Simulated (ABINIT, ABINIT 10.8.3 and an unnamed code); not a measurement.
**BaTiO3 (P4mm): Bethe-Salpeter spectra with ABINIT**

Aim: the absorption spectrum of BaTiO3 (P4mm) with electron-hole interaction, and what each part of the kernel does.

Method: LDA and many-body steps on it, plane waves, in ABINIT 10.8.3 and the unnamed code.

The database entry behind the starting cell differs from later determinations by our own check (c/a about 0.6 % short), so it need not match the best structure at ambient conditions.

## Step 1: Set-up

Symmetry: P4mm, No. 99, tetragonal system. The conventional cell has a = 4.000 Å, b = 4.000 Å, c = 4.018 Å, α = 90.00°, β = 90.00°, γ = 90.00°. Nearest to Ba lie 12 O at 2.79 to 2.88 Å. Ti has 6 O at 1.89 to 2.13 Å nearest. Nearest to O lie 2 Ti at 1.89 to 2.13 Å and 4 Ba at 2.83 Å. Nearest to O lie 2 Ti at 2.00 Å and 4 Ba at 2.79 to 2.88 Å. Farther neighbours and most contacts between anions are not listed.

Coordinates:

```cif
data_structure
_symmetry_space_group_name_H-M 'P4mm'
_symmetry_Int_Tables_number 99
_cell_length_a 3.9998
_cell_length_b 3.9998
_cell_length_c 4.0180
_cell_angle_alpha 90.000
_cell_angle_beta 90.000
_cell_angle_gamma 90.000
_cell_volume 64.28
loop_
_atom_site_label
_atom_site_type_symbol
_atom_site_symmetry_multiplicity
_atom_site_Wyckoff_symbol
_atom_site_fract_x
_atom_site_fract_y
_atom_site_fract_z
_atom_site_occupancy
Ba1 Ba 1 a 0.00000 0.00000 0.00000 1
Ti1 Ti 1 b 0.50000 0.50000 0.49000 1
O1 O 1 b 0.50000 0.50000 0.01900 1
O2 O 2 c 0.50000 0.00000 0.51700 1
```

The cell and positions come from the Crystallography Open Database and are kept as given unless a step says otherwise. Spin-orbit coupling is left out unless a step names it.

## Step 2: Empty states on the mesh, 4×4×4 mesh, 83 bands

This step: ABINIT 10.8.3; DFT, LDA, plane waves, norm-conserving pseudopotentials.

The sums over transitions need many empty states on a uniform mesh; this step solves for them.

Contents of run.abi:

```
acell 3*1.0 Angstrom
rprim 
  3.999800000000 0.000000000000 0.000000000000
  0.000000000000 3.999800000000 0.000000000000
  0.000000000000 0.000000000000 4.018000000000
ntypat 3
znucl 56 22 8
natom 5
typat 1 2 3 3 3
xred 
  0.000000000000 0.000000000000 0.000000000000
  0.500000000000 0.500000000000 0.490000000000
  0.500000000000 0.500000000000 0.019000000000
  0.500000000000 0.000000000000 0.517000000000
  0.000000000000 0.500000000000 0.517000000000
pp_dirpath "pseudos"
pseudos "Ba.upf, Ti.upf, O.upf"
ecut 38
ngkpt 4 4 4
nshiftk 1
shiftk 0 0 0
kptopt 1
chksymbreak 0
iscf -2
irdden 1
istwfk *1
nband 83
nbdbuf 6
tolwfr 1e-09
nstep 60
prtvol 0
indata_prefix "in"
outdata_prefix "out"
tmpdata_prefix "tmp"
```

Run with:

```sh
$ OMP_NUM_THREADS=1 mpirun -n 4 abinit run.abi > log
```

Numbers of over 12 decimals in the logs are rounded to 6 here.

Log:

```text
.Version 10.8.3 of ABINIT. v10.8.2 released Aug 2026.

 Symmetries : space group P4 m m (# 99); Bravais tP (primitive tetrag.)
[... echo of the input left out ...]
== DATASET  1 ==================================================================
-   mpi_nproc: 4, omp_nthreads: 1 (-1 if OMP is not activated)

--- !DatasetInfo
iteration_state: {dtset: 1, }
dimensions: {natom: 5, nkpt: 18, mband: 83, nsppol: 1, nspinor: 1, nspden: 1, mpw: 4929, }
cutoff_energies: {ecut:  38.0, pawecutdg:  -1.0, }
[...]
1.57320    1.60097    1.61759    1.61801    1.61801    1.74216    1.79804    1.80991
   1.80991    1.81298    1.82908    1.82908    1.84730    1.86008    1.86429    1.86429
   1.86929    1.90389    1.91417
 prteigrs : prtvol=0 or 1, do not print more k-points.

== END DATASET(S) ==============================================================
================================================================================

 -outvars: echo values of variables after computation  --------
            nband          83
             nkpt          18
          spgroup          99
 [... the other variables as echoed above ...]

 Calculation completed.
```

The job ended after 60 s (4 MPI ranks of Arm Neoverse V1, shared host; peak memory 0.39 GiB).

This step gave:

* gap: 1.742 eV
* k of the valence top: 0.5, 0.5, 0.5
* k of the conduction bottom: 0, 0, 0
* least direct gap: 2.023 eV
* k points computed: 18
* lowest point of the top converged band, above the valence top: 43.28 eV

On this mesh the gap is 1.742 eV.

The density comes from a self-consistent run that is not shown.

## Step 3: Screening, 4×4×4 mesh, 77 bands, screening to 119.7 eV

The RPA dielectric matrix is built and inverted for each q.

This step: RPA screening on LDA, plane waves, norm-conserving pseudopotentials.

Changes to run.abi since step 2:

```diff
@@ -23,10 +23,11 @@
 chksymbreak 0
-iscf -2
-irdden 1
 istwfk *1
-nband 83
-nbdbuf 6
-tolwfr 1e-09
-nstep 60
-prtvol 0
+occopt 1
+irdwfk 1
+optdriver 3
+nband 77
+ecuteps 4.4
+inclvkb 2
+awtr 1
+symchi 1
 indata_prefix "in"
```

Log:

```text
.Version 10.8.3 of ABINIT. v10.8.2 released Aug 2026.

 Symmetries : space group P4 m m (# 99); Bravais tP (primitive tetrag.)
[... echo of the input left out ...]
== DATASET  1 ==================================================================
-   mpi_nproc: 4, omp_nthreads: 1 (-1 if OMP is not activated)

--- !DatasetInfo
iteration_state: {dtset: 1, }
dimensions: {natom: 5, nkpt: 18, mband: 77, nsppol: 1, nspinor: 1, nspden: 1, mpw: 4929, }
cutoff_energies: {ecut:  38.0, pawecutdg:  -1.0, }
[...]
--------------------------------------------------------------------------------
[... chi0 elements left out ...]
 For q-point:  0.000010 0.000020 0.000030
  dielectric constant =   6.3618
  dielectric constant without local fields =   6.9137

  Average fulfillment of the sum rule on Im[epsilon] for q-point    1 :     50.59  [%]
[... wings left out ...]
  q-point number  2        q = ( 0.250000, 0.000000, 0.000000) [r.l.u.]
--------------------------------------------------------------------------------
[... chi0 elements left out ...]
  Average fulfillment of the sum rule on Im[epsilon] for q-point    2 :     67.03  [%]

 [... 16 further q-points ...]
```

Wall time 94 s (4 MPI ranks); peak memory 1.4 GiB; 6.2 min of CPU time.

This step gave:

- ε∞ with local fields, on this mesh, along the program's q direction: 6.362
- the same without local fields: 6.914
- plasma frequency: 29.29 eV
- plane waves in the screening matrix: 179

Local fields lower ε∞ by 8 %. On a Γ-centred mesh this coarse the value itself is usually too large, while a short band sum pulls it down.

## Step 4: Self-energy, 4×4×4 mesh, 77 bands, screening to 119.7 eV

The self-energy is evaluated for the states that the input lists, and the levels follow from it, in one-shot runs by the linearised quasiparticle equation.

This step: G0W0 on LDA, plane waves, norm-conserving pseudopotentials.

Changes to run.abi since step 3:

```diff
@@ -26,8 +26,17 @@
 irdwfk 1
-optdriver 3
+optdriver 4
 nband 77
+gwcalctyp 0
+ecutsigx 38
+symsigma 1
+nkptgw 2
+kptgw 
+  0.5000000000 0.5000000000 0.5000000000
+  0.0000000000 0.0000000000 0.0000000000
+bdgw 
+  18 23
+  19 23
 ecuteps 4.4
-inclvkb 2
-awtr 1
-symchi 1
+irdscr 1
+ppmodel 1
 indata_prefix "in"
```

Log:

```text
.Version 10.8.3 of ABINIT. v10.8.2 released Aug 2026.

 Symmetries : space group P4 m m (# 99); Bravais tP (primitive tetrag.)
[... echo of the input left out ...]
== DATASET  1 ==================================================================
-   mpi_nproc: 4, omp_nthreads: 1 (-1 if OMP is not activated)

--- !DatasetInfo
iteration_state: {dtset: 1, }
dimensions: {natom: 5, nkpt: 18, mband: 77, nsppol: 1, nspinor: 1, nspden: 1, mpw: 4929, }
cutoff_energies: {ecut:  38.0, pawecutdg:  -1.0, }
[...]
Band     E0 <VxcDFT>   SigX SigC(E0)      Z dSigC/dE  Sig(E)    E-E0       E
[...]
22   8.239 -18.944 -11.874  -4.794   0.779  -0.284 -17.172   1.772  10.011
       23   8.239 -18.944 -11.874  -4.794   0.779  -0.284 -17.172   1.772  10.011

== END DATASET(S) ==============================================================
================================================================================

 -outvars: echo values of variables after computation  --------
           etotal      0.0000000000E+00
            nband          77
             nkpt          18
          spgroup          99
 [... the other variables as echoed above ...]

 Calculation completed.
```

The job ended after 12 s (4 MPI ranks; peak memory 1 GiB; 47 s of CPU time).

This step gave:

```yaml
g0w0_gap_on_the_points_computed: 3.456 eV
starting_gap_on_the_mesh: 1.742 eV
k_of_the_valence_top: 0.5, 0.5, 0.5
k_of_the_conduction_bottom: 0, 0, 0
least_direct_g0w0_gap_on_the_computed_points: 3.728 eV
```

The gap on the mesh goes from 1.74 eV to 3.46 eV, a correction of +1.71 eV.

The gap opens by 1.714 eV; the next steps shift the empty bands rigidly by 1.714 eV.

## Step 5: Excitons

Optical absorption needs the electron-hole interaction, solved here in a basis of vertical transitions on the mesh.

This step: Bethe-Salpeter equation on LDA with a scissors shift, plane waves, norm-conserving pseudopotentials.

Changes to run.abi since step 4:

```diff
@@ -26,17 +26,17 @@
 irdwfk 1
-optdriver 4
-nband 77
-gwcalctyp 0
-ecutsigx 38
-symsigma 1
-nkptgw 2
-kptgw 
-  0.5000000000 0.5000000000 0.5000000000
-  0.0000000000 0.0000000000 0.0000000000
-bdgw 
-  18 23
-  19 23
-ecuteps 4.4
+optdriver 99
+bs_calctype 1
+mbpt_sciss 1.714 eV
+bs_loband 15
+nband 26
+bs_exchange_term 1
+bs_coulomb_term 11
+bs_coupling 0
+bs_algorithm 1
+bs_freq_mesh 0 10 0.1 eV
+zcut 0.15 eV
+ecuteps 4
+ecutwfn 19
+inclvkb 2
 irdscr 1
-ppmodel 1
 indata_prefix "in"
```

Log:

```text
.Version 10.8.3 of ABINIT. v10.8.2 released Aug 2026.

 Symmetries : space group P4 m m (# 99); Bravais tP (primitive tetrag.)
[... echo of the input left out ...]
== DATASET  1 ==================================================================
-   mpi_nproc: 4, omp_nthreads: 1 (-1 if OMP is not activated)

--- !DatasetInfo
iteration_state: {dtset: 1, }
dimensions: {natom: 5, nkpt: 18, mband: 26, nsppol: 1, nspinor: 1, nspden: 1, mpw: 1743, }
cutoff_energies: {ecut:  19.0, pawecutdg:  -1.0, }
electrons: {nelect:   4.00000000E+01, charge:   0.00000000E+00, occopt:   1.00000000E+00, tsmear:   1.00000000E-02, }

 Exciton: Calculation of dielectric properties by solving the Bethe-Salpeter equation
 in frequency domain and reciprocal space on a transitions basis set.
 Based on a program developed by L. Reining, V. Olevano, F. Sottile,
 S. Albrecht, and G. Onida. Incorporated in ABINIT by M. Giantomassi.

.Using double precision arithmetic ; gwpc =  8

[... cell and pseudopotentials left out ...]
--------------------------------------------------------------------------------

 ==== K-mesh for the wavefunctions ====
 Number of points in the irreducible wedge :    18
[... list of points left out ...]
 Together with  8 symmetry operations and time-reversal symmetry
 yields    64 points in the full Brillouin Zone.

 ==== Q-mesh for the screening function ====
 Number of points in the irreducible wedge :    18
[... list of points left out ...]
 Together with  8 symmetry operations and time-reversal symmetry
 yields    64 points in the full Brillouin Zone.

 vcoul_init : cutoff-mode = AUXILIARY_FUNCTION
 q-points for optical limit:   1
     1)      0.000010    0.000020    0.000030
 setmesh: FFT mesh size selected  =    24x   24x   24
          total number of points  =        13824

 ==== Fundamental parameters for the solution of the Bethe-Salpeter equation: ====
 Algorithm: Direct diagonalization.
 Dimension of the v, W matrices,  npweps  = 171
 Cutoff for the wavefunctions,    npwwfn  = 1743
 Number of k-points in the IBZ,   nkibz   = 18
 Highest empty band included,     nband   = 26
 === Spin UP ===
 Number of resonant transitions          2304
 Lowest occupied state                   15
 Highest occupied state                  20
 Lowest unoccupied state                 21
 Highest unoccupied state                26
 Minimum frequency [eV]           Emin    =   0.00
 Maximum frequency [eV]           Emax    =  10.00
 Frequency step [eV]              dE      =   0.10
 Lorentzian broadening [eV]       eta     =   0.15
 RPA L0 with KS energies and KS wavefunctions
 Scissors operator energy [eV] =          1.71
 Local fields effects (v term) included
 Excitonic effects (W term) included
 Full W_GG' included
 W is read from an external SCR file
 Resonant-only calculation (Hermitian case)

 Calculating epsilon_Macro(q-->0,w), along the following directions:
 q = (  1.202977  0.000000  0.000000) [r.l.u.]
 q = (  0.000000  1.202977  0.000000) [r.l.u.]
 q = (  0.000000  0.000000  1.208451) [r.l.u.]
 q = (  1.202977  0.000000  0.000000) [r.l.u.]
 q = (  0.000000  1.202977  0.000000) [r.l.u.]
 q = (  0.000000  0.000000  1.208451) [r.l.u.]
 Number of electrons calculated from density =   39.9717; Expected =   40.0000
 average of density, n =  0.092145
 r_s =    1.3735
 omega_plasma =   29.2813 [eV]

. Writing resonant excitonic Hamiltonian on file out_BSR; file size=   0.04 [Gb].
 Direct diagonalization of the resonant excitonic Hamiltonian, Matrix size= 2304
. Using LAPACK sequential version.
 Excitonic eigenvalues in eV up to n=   32
   3.29677   3.29678   3.32837   3.52731   3.52732   3.52872   3.53431   3.53891
   3.54895   3.60299   3.60300   3.66333   3.66333   3.86106   3.86106   3.91836
   3.91840   3.92674   3.92674   3.94985   3.98675   4.02243   4.02244   4.17475
   4.24016   4.24026   4.27348   4.28725   4.28728   4.32269   4.34383   4.35882

 First excitonic eigenvalue=    3.30 [eV]
 Last  excitonic eigenvalue=   13.29 [eV]

 GW  direct gap       3.74  0.00 [eV]
 EXC direct gap       3.30  0.00 [eV]
 EXC binding energy   0.44  0.00 [eV]

 Excitonic eigenvalues up to the GW energy gap [eV]
  1 (  3.30  0.00)
  2 (  3.30  0.00)
  3 (  3.33  0.00)
  4 (  3.53  0.00)
  5 (  3.53  0.00)
  6 (  3.53  0.00)
[...]
11 (  3.60  0.00)
 12 (  3.66  0.00)
 13 (  3.66  0.00)

 Macroscopic dielectric function:
 omega [eV] <KS_RPA_nlf>  <GW_RPA_nlf>  <BSE>
   0.0000   4.8868   0.0000   3.7570   0.0000   4.1830   0.0000
   0.1000   4.8895   0.0082   3.7578   0.0024   4.1843   0.0039
   0.2000   4.8977   0.0166   3.7602   0.0048   4.1882   0.0079
   0.3000   4.9114   0.0251   3.7643   0.0073   4.1948   0.0119
   0.4000   4.9309   0.0340   3.7699   0.0098   4.2040   0.0160
   0.5000   4.9563   0.0434   3.7772   0.0123   4.2160   0.0201
   0.6000   4.9882   0.0534   3.7862   0.0149   4.2308   0.0245
   0.7000   5.0269   0.0643   3.7970   0.0175   4.2485   0.0290
   0.8000   5.0730   0.0763   3.8095   0.0202   4.2692   0.0336
   0.9000   5.1275   0.0897   3.8239   0.0231   4.2931   0.0386

 Writing KS-RPA macroscopic dielectric function without local fields to file: out_RPA_NLF_MDF
 Writing GW-RPA macroscopic dielectric function without local fields to file: out_GW_NLF_MDF
 Writing EXC Macroscopic dielectric function to file: out_EXC_MDF

== END DATASET(S) ==============================================================
================================================================================

 -outvars: echo values of variables after computation  --------
           etotal      0.0000000000E+00
            nband          26
             nkpt          18
          spgroup          99
 [... the other variables as echoed above ...]

 Calculation completed.
```

The job ended after 3.1 min (4 MPI ranks; peak memory 0.6 GiB).

This step gave:

| Quantity | Value |
| --- | --- |
| direct gap of the transition levels | 3.737 eV |
| transitions in the window | 2304 |
| first strong exciton (over a fiftieth of the strongest listed) | 3.297 eV |
| lowest state | 3.297 eV |
| binding of the lowest state below the direct gap | 0.4401 eV |
| Coulomb term of one mesh cell | 0.4012 eV |

The binding is 1.1 times the screened Coulomb term of one mesh cell (0.40 eV), so it is not shown settled.

The lowest state lies at 3.297 eV, 0.440 eV under the direct gap.

Lines within 3 meV are set at the lowest of them, and the highest group, which the list may cut short, is left out. Exciton lines, with heights relative to the strongest:

```csv
position (eV),lines merged,"oscillator strength, relative"
3.297,2,100
3.328,1,0.0
3.527,3,45
3.534,1,0.0
3.539,1,0.0
3.549,1,20
3.603,2,95
3.663,2,0.2
3.861,2,65
```

The ε₂ has structure finer than the step of the table below, so its rows give means over 0.5 eV, whole bins alone (the curve runs from 0 to 10 eV). Peaks (eV: height): BSE 4.90: 10.3, 6.90: 5.49; no electron-hole interaction 6.00: 9.22, 7.40: 5.39, 9.40: 2.96; Kohn-Sham, no shift 4.20: 9.26, 5.70: 5.32, 7.60: 2.94.

Mean over the three Cartesian directions of q; broadening 0.15 eV; transition window only. Limits: finite bands, cutoff and mesh; no spin-orbit coupling; coarse k mesh; exciton not shown settled in the k mesh. The ε₂ by photon energy; means over each step:

| photon energy (eV) | BSE | no electron-hole interaction | Kohn-Sham, no shift |
| --- | --- | --- | --- |
| 0.5 | 0.0203 | 0.0123 | 0.0442 |
| 1.0 | 0.0442 | 0.0262 | 0.108 |
| 1.5 | 0.0776 | 0.0434 | 0.273 |
| 2.0 | 0.134 | 0.0680 | 1.27 |
| 2.5 | 0.268 | 0.109 | 2.66 |
| 3.0 | 1.07 | 0.200 | 2.94 |
| 3.5 | 3.40 | 0.680 | 4.64 |
| 4.0 | 3.78 | 2.23 | 8.60 |
| 4.5 | 5.78 | 2.80 | 6.86 |
| 5.0 | 8.45 | 3.46 | 3.61 |
| 5.5 | 5.70 | 7.31 | 3.83 |
| 6.0 | 4.01 | 8.41 | 4.19 |
| 6.5 | 2.75 | 4.72 | 2.84 |
| 7.0 | 3.98 | 2.95 | 2.22 |
| 7.5 | 2.54 | 4.58 | 2.59 |
| 8.0 | 2.20 | 3.32 | 2.23 |
| 8.5 | 1.89 | 2.57 | 1.64 |
| 9.0 | 2.33 | 2.28 | 1.42 |
| 9.5 | 1.56 | 2.66 | 0.749 |

## Step 6: Triplet (no exchange term)

Changes to run.abi since step 5:

```diff
@@ -29,5 +29,5 @@
 mbpt_sciss 1.714 eV
-bs_loband 15
-nband 26
-bs_exchange_term 1
+bs_loband 14
+nband 25
+bs_exchange_term 0
 bs_coulomb_term 11
@@ -35,3 +35,3 @@
 bs_algorithm 1
-bs_freq_mesh 0 10 0.1 eV
+bs_freq_mesh 0 8 0.05 eV
 zcut 0.15 eV
```

Log:

```text
.Version 10.8.3 of ABINIT. v10.8.2 released Aug 2026.

 Symmetries : space group P4 m m (# 99); Bravais tP (primitive tetrag.)
[... echo of the input left out ...]
== DATASET  1 ==================================================================
-   mpi_nproc: 4, omp_nthreads: 1 (-1 if OMP is not activated)

--- !DatasetInfo
iteration_state: {dtset: 1, }
dimensions: {natom: 5, nkpt: 18, mband: 25, nsppol: 1, nspinor: 1, nspden: 1, mpw: 1743, }
cutoff_energies: {ecut:  19.0, pawecutdg:  -1.0, }
electrons: {nelect:   4.00000000E+01, charge:   0.00000000E+00, occopt:   1.00000000E+00, tsmear:   1.00000000E-02, }

 Exciton: Calculation of dielectric properties by solving the Bethe-Salpeter equation
 in frequency domain and reciprocal space on a transitions basis set.
 Based on a program developed by L. Reining, V. Olevano, F. Sottile,
 S. Albrecht, and G. Onida. Incorporated in ABINIT by M. Giantomassi.

.Using double precision arithmetic ; gwpc =  8

[... cell and pseudopotentials left out ...]
--------------------------------------------------------------------------------

 ==== K-mesh for the wavefunctions ====
 Number of points in the irreducible wedge :    18
[... list of points left out ...]
 Together with  8 symmetry operations and time-reversal symmetry
 yields    64 points in the full Brillouin Zone.

 ==== Q-mesh for the screening function ====
 Number of points in the irreducible wedge :    18
[... list of points left out ...]
 Together with  8 symmetry operations and time-reversal symmetry
 yields    64 points in the full Brillouin Zone.

 vcoul_init : cutoff-mode = AUXILIARY_FUNCTION
 q-points for optical limit:   1
     1)      0.000010    0.000020    0.000030
 setmesh: FFT mesh size selected  =    24x   24x   24
[...]
average of density, n =  0.092145
 r_s =    1.3735
 omega_plasma =   29.2813 [eV]

. Writing resonant excitonic Hamiltonian on file out_BSR; file size=   0.04 [Gb].
 Direct diagonalization of the resonant excitonic Hamiltonian, Matrix size= 2240
. Using LAPACK sequential version.
 Excitonic eigenvalues in eV up to n=   32
   3.28789   3.28794   3.32665   3.51686   3.51739   3.51849   3.51850   3.53276
   3.53384   3.59590   3.59607   3.66225   3.66226   3.85171   3.85171   3.91640
   3.91810   3.92447   3.92454   3.92800   3.93438   4.02089   4.02091   4.17074
   4.23492   4.23501   4.26518   4.27895   4.28017   4.31769   4.32910   4.33531

 First excitonic eigenvalue=    3.29 [eV]
 Last  excitonic eigenvalue=   12.86 [eV]

 GW  direct gap       3.74  0.00 [eV]
 EXC direct gap       3.29  0.00 [eV]
 EXC binding energy   0.45  0.00 [eV]

 Excitonic eigenvalues up to the GW energy gap [eV]
  1 (  3.29  0.00)
  2 (  3.29  0.00)
  3 (  3.33  0.00)
[...]
12 (  3.66  0.00)
 13 (  3.66  0.00)

 Macroscopic dielectric function:
 omega [eV] <KS_RPA_nlf>  <GW_RPA_nlf>  <BSE>
   0.0000   4.7828   0.0000   3.6668   0.0000   4.2484   0.0000
   0.0500   4.7834   0.0041   3.6670   0.0012   4.2488   0.0022
   0.1000   4.7855   0.0082   3.6676   0.0024   4.2499   0.0044
[...]
0.4000   4.8268   0.0339   3.6796   0.0097   4.2722   0.0181
   0.4500   4.8387   0.0386   3.6831   0.0109   4.2786   0.0204

 Writing KS-RPA macroscopic dielectric function without local fields to file: out_RPA_NLF_MDF
 Writing GW-RPA macroscopic dielectric function without local fields to file: out_GW_NLF_MDF
 Writing EXC Macroscopic dielectric function to file: out_EXC_MDF

== END DATASET(S) ==============================================================
================================================================================

 -outvars: echo values of variables after computation  --------
           etotal      0.0000000000E+00
            nband          25
             nkpt          18
          spgroup          99
 [... the other variables as echoed above ...]

 Calculation completed.
```

It took 3 min on 4 MPI ranks; peak memory 0.59 GiB; 12 min of CPU time.

The lowest triplet lies at 3.288 eV; without spin-orbit coupling triplets are dark, so no spectrum is read.

(Part 1 of 3 ends here.)

[Paths, hosts, dates, memory and timing lines, banners, echoed tables and standing remarks are left out of the program output.]

[Logs are printed without paths, hosts, clocks, repeated set-up lines and the standing remarks that a program may print on its own settings, such as how far it seeks lower states.]

[Runs of the session that timed out or met a known fault of the program may be left out.]

[Hosts, paths, dates, database ids (printed as entryN), source tags and the programs' standing remarks are cut or masked in the printed files.]

[G0W0 gaps are taken among the corrected bands and points alone; a level outside them can change the order at an edge.]

[Where the unnamed code stands beside ABINIT at settings called matched, ABINIT's density can come from a denser mesh and the files from another edition; pairs whose starting gaps differed by over 0.03 eV were left out, so agreement reads better than it is.]
